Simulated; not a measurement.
**The substitutional impurity Br_F in Cs2SiF6 (Fm-3m) at charge +1**

Aim: the structure, spin and electronic states of Br_F in Cs2SiF6 (Fm-3m) with charge +1. The model is a cell of 36 host atoms with 1 F taken out and 1 Br put in.

Calculated with an electronic-structure code; plane-wave PAW DFT, PBEsol; relaxation and single points of a defect supercell at fixed charge in a uniform background.

### Step 1. Starting point

The cell holds 36 atoms: 8 Cs, 4 Si, 23 F and 1 Br. Its edges and angles: a = 8.845 Å, b = 8.845 Å, c = 8.845 Å, α = 90.0°, β = 90.0°, γ = 90.0°. It derives from Cs2SiF6 (space group Fm-3m). Nearest the centre at fractional (0.500, 0.807, 0.500): Br16 at 0.00 Å, Si11 at 1.71 Å, F23 at 2.42 Å, F19 at 2.42 Å, F29 at 2.42 Å, F35 at 2.42 Å, Cs2 at 3.17 Å, Cs8 at 3.17 Å. The cell carries charge +1.

Known beforehand: the electronic dielectric constant, 2.06, and the static one, 5.66, from a response run on this crystal (DFPT, PBEsol) at that run's own cell.

The cell's shortest repeat is 8.8 Å.

The run is spin-polarised, with the moment locked to 1 μB.

### Step 2. Geometry, PBEsol

Random displacements of about 0.08 Å break the site symmetry at the start, so that the relaxation can reach a distorted minimum if there is one. Forces are taken at one point at (¼, ¼, ¼). The cell holds 1 electron fewer than the neutral one, with a uniform background that keeps it neutral on the whole. The electron count is odd, so at least one spin is unpaired; this run locks the moment at 1 μB.

qp1_M1.relax/input.yaml reads:

```yaml
crystal:
  lattice:
    - [8.845254, 0.0, 0.0]
    - [0.0, 8.845254, 0.0]
    - [0.0, 0.0, 8.845254]
  atoms:
    - { symbol: Cs, position: [0.25, 0.25, 0.75] }
    - { symbol: Cs, position: [0.25, 0.75, 0.25] }
    - { symbol: Cs, position: [0.75, 0.25, 0.25] }
    - { symbol: Cs, position: [0.75, 0.75, 0.75] }
    - { symbol: Cs, position: [0.25, 0.25, 0.25] }
    - { symbol: Cs, position: [0.25, 0.75, 0.75] }
    - { symbol: Cs, position: [0.75, 0.25, 0.75] }
    - { symbol: Cs, position: [0.75, 0.75, 0.25] }
    - { symbol: Si, position: [0.0, 0.0, 0.0] }
    - { symbol: Si, position: [0.0, 0.5, 0.5] }
    - { symbol: Si, position: [0.5, 0.0, 0.5] }
    - { symbol: Si, position: [0.5, 0.5, 0.0] }
    - { symbol: F, position: [0.0, 0.30692113, 0.5] }
    - { symbol: F, position: [0.0, 0.80692113, 0.0] }
    - { symbol: F, position: [0.5, 0.30692113, 0.0] }
    - { symbol: F, position: [0.5, 0.80692113, 0.5] }
    - { symbol: F, position: [0.0, 0.0, 0.19307887] }
    - { symbol: F, position: [0.0, 0.5, 0.69307887] }
    - { symbol: F, position: [0.5, 0.0, 0.69307887] }
    - { symbol: F, position: [0.5, 0.5, 0.19307887] }
    - { symbol: F, position: [0.0, 0.0, 0.80692113] }
    - { symbol: F, position: [0.0, 0.5, 0.30692113] }
    - { symbol: F, position: [0.5, 0.0, 0.30692113] }
    - { symbol: F, position: [0.5, 0.5, 0.80692113] }
    - { symbol: F, position: [0.0, 0.19307887, 0.0] }
    - { symbol: F, position: [0.0, 0.69307887, 0.5] }
    - { symbol: F, position: [0.5, 0.19307887, 0.5] }
    - { symbol: F, position: [0.5, 0.69307887, 0.0] }
    - { symbol: F, position: [0.30692113, 0.0, 0.5] }
    - { symbol: F, position: [0.30692113, 0.5, 0.0] }
    - { symbol: F, position: [0.80692113, 0.0, 0.0] }
    - { symbol: F, position: [0.80692113, 0.5, 0.5] }
    - { symbol: F, position: [0.19307887, 0.0, 0.0] }
    - { symbol: F, position: [0.19307887, 0.5, 0.5] }
    - { symbol: F, position: [0.69307887, 0.0, 0.5] }
    - { symbol: F, position: [0.69307887, 0.5, 0.0] }
  supercell: [1, 1, 1]
  defects: [{ substitution: { at: 15, symbol: Br } }]
total_charge: 1
basis:
  ecutwfc: 420
  xc_grid: 2
hamiltonian:
  xc: pbesol
kpoints:
  mp_grid: { grid: [1, 1, 1], shift: [0.25, 0.25, 0.25] }
magnetization:
  spin_polarized: true
  initial_magnetization: 1
  spin_locking: { lock_magnetization: hard }
scf:
  occupations: { method: fixed }
  max_iter: 100
output:
  forces: true
  charged_corrections: { epsilon: 2.06, static_epsilon: 5.66 }
relax:
  f_tol: 0.02
  max_steps: 80
  random_displacement: { amplitude: 0.08, seed: 3943 }
checkpoint:
  write: "../qp1_M1.relax.run"
  compress: false
  write_wavefunctions: true
  write_every: 100000
```

Run with:

```bash
$ dft run input.yaml --threads 4 --pin off --max-ram 13189MiB --backend cpu --events-out ev --progress --plain --runs-dir out
```

Numbers of over 12 decimals in the logs are rounded to 6 here.

The program printed:

```text
[... repeated set-up lines and file paths are left out, and long positions are rounded to six places ...]
Engine: dft, aarch64-unknown-linux-gnu
Pseudopotentials: kind: paw
Pseudopotential: Cs, paw, valence charge 9, recommended cutoff 420 eV (normal), Cs.paw
Pseudopotential: Si, paw, valence charge 4, recommended cutoff 420 eV (normal), Si.paw
Pseudopotential: F, paw, valence charge 7, recommended cutoff 420 eV (normal), F.paw
Pseudopotential: Br, paw, valence charge 7, recommended cutoff 420 eV (normal), Br.paw
Functional definition: PBEsol
  exchange = pbesol_x
  correlation = pbesol_c
Crystal: 36 atoms, lattice volume = 692.040 Å³
Basis set: ecut = 420 eV, 13517 PW (Γ), exchange–correlation on 120×120×120 points (8 copies of the dense FFT grid, shifted against one another)
Bands: 164, of which v1, the nominal top of the filled ones, is band 128 counted from 1 (127 counted from 0)
Symmetry: 1 space group operations
k-points: 1
Non-local potential: Cs, projectors of the file, l = 0: 3, l = 1: 2, l = 2: 2, l = 3: 2
Non-local potential: Si, projectors of the file, l = 0: 2, l = 1: 2, l = 2: 2
Non-local potential: F, projectors of the file, l = 0: 2, l = 1: 2, l = 2: 1
Non-local potential: Br, projectors of the file, l = 0: 2, l = 1: 2, l = 2: 2
PAW form: soft (Blöchl's): semilocal exchange-correlation on the pseudo side does not see the compensation charge
PAW frozen core: Cs, regenerated for the run's functional, and the local potential with it (the file was generated under x = pbe(κ = 0.804, μ = 0.219515), c = pbe(β = 0.066725))
PAW frozen core: Si, regenerated for the run's functional, and the local potential with it (the file was generated under x = pbe(κ = 0.804, μ = 0.219515), c = pbe(β = 0.066725))
PAW frozen core: F, regenerated for the run's functional, and the local potential with it (the file was generated under x = pbe(κ = 0.804, μ = 0.219515), c = pbe(β = 0.066725))
PAW frozen core: Br, regenerated for the run's functional, and the local potential with it (the file was generated under x = pbe(κ = 0.804, μ = 0.219515), c = pbe(β = 0.066725))
PAW one-centre angular grid: Cs, 194 points (default); XC on 64 Gauss nodes
PAW one-centre angular grid: Si, 110 points (default); XC on 64 Gauss nodes
PAW one-centre angular grid: F, 110 points (default); XC on 64 Gauss nodes
PAW one-centre angular grid: Br, 110 points (default); XC on 64 Gauss nodes
Initial density: superposition of atomic densities (chi_scale 0.1, normalization cell, long waves kept (reshape's long-wave potential 0.21 eV rms))
Starting moments: Σ|m| = 1 μB on 36 of 36 sites
Initial wavefunctions: pseudopotential atomic-orbital guess
Functional: x = pbesol(κ = 0.804, μ = 0.123457), c = pbesol(β = 0.046)
[...]
SCF iter   8: F=—  HF=-68362.532149 eV  |F-HF|=—  |Δ(HF+E_count)|=   1.34e-1  Δρ=8.93e-3 (↑2.28e-3 ↓8.93e-3)  dr2=6.05e-1  dr2_m=1.12e-1  M=1.000 μB ∫|m|=1.095 μB  β_m=0.58  ethr=8.82e-4  ⟨swp⟩=2.0  Hψ=359  notcnv=0  defer=69
SCF iter   9: F=—  HF=-68362.495732 eV  |F-HF|=—  |Δ(HF+E_count)|=   3.64e-2  Δρ=7.82e-3 (↑1.56e-3 ↓7.82e-3)  dr2=4.74e-1  dr2_m=9.15e-2  M=1.000 μB ∫|m|=1.093 μB  β_m=0.55  ethr=2.37e-4  ⟨swp⟩=3.0  Hψ=425  notcnv=0  defer=69
SCF iter  10: F=—  HF=-68362.469414 eV  |F-HF|=—  |Δ(HF+E_count)|=   2.63e-2  Δρ=9.41e-3 (↑6.65e-4 ↓9.41e-3)  dr2=7.30e-1  dr2_m=1.45e-1  M=1.000 μB ∫|m|=1.088 μB  β_m=0.78  ethr=1.86e-4  ⟨swp⟩=2.0  Hψ=484  notcnv=0  defer=69
[...]
SCF iter  91: F=-68362.307811 eV  HF=-68362.457196 eV  |F-HF|=1.49e-1  |Δ(HF+E_count)|=   4.77e-6  Δρ=6.13e-3 (↑3.06e-6 ↓6.13e-3)  dr2=2.19e-1  dr2_m=5.95e-2  M=1.000 μB ∫|m|=1.066 μB  β_m=0.00  ethr=2.81e-6  ⟨swp⟩=1.0  Hψ=267  notcnv=0  defer=62  recentre
SCF iter  92: F=-68362.442452 eV  HF=-68362.457190 eV  |F-HF|=1.47e-2  |Δ(HF+E_count)|=   6.07e-6  Δρ=2.29e-3 (↑3.27e-6 ↓2.29e-3)  dr2=2.88e-2  dr2_m=8.31e-3  M=1.000 μB ∫|m|=1.061 μB  β_m=0.00  ethr=2.81e-6  ⟨swp⟩=1.0  Hψ=267  notcnv=0  defer=62
SCF iter  93: F=-68362.439375 eV  HF=-68362.457189 eV  |F-HF|=1.78e-2  |Δ(HF+E_count)|=   5.01e-8  Δρ=2.46e-3 (↑3.50e-6 ↓2.46e-3)  dr2=3.36e-2  dr2_m=9.61e-3  M=1.000 μB ∫|m|=1.062 μB  β_m=0.00  ethr=2.81e-6  ⟨swp⟩=1.0  Hψ=267  notcnv=0  defer=62
SCF iter  94: F=-68362.449783 eV  HF=-68362.457188 eV  |F-HF|=7.40e-3  |Δ(HF+E_count)|=   1.51e-6  Δρ=1.79e-3 (↑3.96e-6 ↓1.79e-3)  dr2=1.69e-2  dr2_m=5.09e-3  M=1.000 μB ∫|m|=1.061 μB  β_m=0.00  ethr=2.81e-6  ⟨swp⟩=1.0  Hψ=267  notcnv=0  defer=62
SCF iter  95: F=-68362.443543 eV  HF=-68362.457187 eV  |F-HF|=1.36e-2  |Δ(HF+E_count)|=   1.43e-6  Δρ=2.15e-3 (↑4.61e-6 ↓2.15e-3)  dr2=2.51e-2  dr2_m=7.36e-3  M=1.000 μB ∫|m|=1.060 μB  β_m=0.00  ethr=2.81e-6  ⟨swp⟩=1.0  Hψ=267  notcnv=0  defer=62
SCF iter  96: F=-68362.402333 eV  HF=-68362.457214 eV  |F-HF|=5.49e-2  |Δ(HF+E_count)|=   2.74e-5  Δρ=3.72e-3 (↑3.77e-6 ↓3.72e-3)  dr2=8.03e-2  dr2_m=2.19e-2  M=1.000 μB ∫|m|=1.075 μB  β_m=0.00  ethr=2.81e-6  ⟨swp⟩=1.0  Hψ=267  notcnv=0  defer=62  recentre
SCF iter  97: F=-68362.405285 eV  HF=-68362.457202 eV  |F-HF|=5.19e-2  |Δ(HF+E_count)|=   1.19e-5  Δρ=3.60e-3 (↑3.80e-6 ↓3.60e-3)  dr2=7.54e-2  dr2_m=2.05e-2  M=1.000 μB ∫|m|=1.075 μB  β_m=0.00  ethr=2.81e-6  ⟨swp⟩=1.0  Hψ=267  notcnv=0  defer=62  recentre
SCF iter  98: F=-68362.406045 eV  HF=-68362.457191 eV  |F-HF|=5.11e-2  |Δ(HF+E_count)|=   1.13e-5  Δρ=3.57e-3 (↑5.18e-6 ↓3.57e-3)  dr2=7.44e-2  dr2_m=2.02e-2  M=1.000 μB ∫|m|=1.074 μB  β_m=0.00  ethr=2.81e-6  ⟨swp⟩=1.0  Hψ=603  notcnv=0  recentre
SCF iter  99: F=-68362.437330 eV  HF=-68362.457186 eV  |F-HF|=1.99e-2  |Δ(HF+E_count)|=   4.56e-6  Δρ=2.48e-3 (↑4.90e-6 ↓2.48e-3)  dr2=3.41e-2  dr2_m=9.79e-3  M=1.000 μB ∫|m|=1.060 μB  β_m=0.00  ethr=2.81e-6  ⟨swp⟩=1.0  Hψ=603  notcnv=0
SCF iter 100: F=-68362.453353 eV  HF=-68362.457186 eV  |F-HF|=3.83e-3  |Δ(HF+E_count)|=   1.48e-7  Δρ=1.34e-3 (↑4.38e-6 ↓1.34e-3)  dr2=9.01e-3  dr2_m=2.86e-3  M=1.000 μB ∫|m|=1.062 μB  β_m=0.01  ethr=2.81e-6  ⟨swp⟩=1.0  Hψ=603  notcnv=0
Error: did not converge after 100 iterations: dr2 = 9.01e-3 (threshold 1.00e-5), under the density mixer `msr1`, which `scf.mixing.algorithm: auto` chose by the deck's other keys (a typed `msr1` with `scf.mixing.negative_modes: turned` turns such directions [...]
```

Run time: 59 s. Hardware: 4 threads of Arm Neoverse V2, shared host; peak memory 1.3 GiB.

Residual by cycle:

cycle, log10 residual and a bar from the least value:
```
        1        1.8 ##############################
       10       -0.1 ###############
       19       -0.3 ##############
       28       -0.3 ##############
       37       -1.1 #######
       46       -0.3 #############
       55       -1.3 #####
       64       -1.7 ###
       73       -0.4 #############
       82       -0.2 ##############
       91       -0.7 ###########
      100       -2.0
```

The run stopped without converging, so none of its numbers is a property of the system.

After 100 cycles the residual stands at 0.0090, against 0.44 at cycle 51 and a least value of 0.0072. The cap of 100 cycles in the input ended the loop.

The program's message: “Error: did not converge after 100 iterations: dr2 = 9.01e-3 (threshold 1.00e-5), under the density mixer `msr1`, which `scf.mixing.algorithm: auto` chose by the deck's other keys (a typed `msr1` with …”

[end of part 1 of 3]

[Logs are printed without paths, hosts, clocks, repeated set-up lines and the standing remarks that a program may print on its own settings, such as how far it seeks lower states.]

[Hosts, paths, dates, database ids (printed as entryN), source tags and the programs' standing remarks are cut or masked in the printed files.]

[A defect's name tells the site on which it was built; relaxed atoms can leave that site.]

[For some hosts the program warned that the k-mesh of the response run may be too coarse for force constants and the static dielectric constant; such warnings are not shown here.]
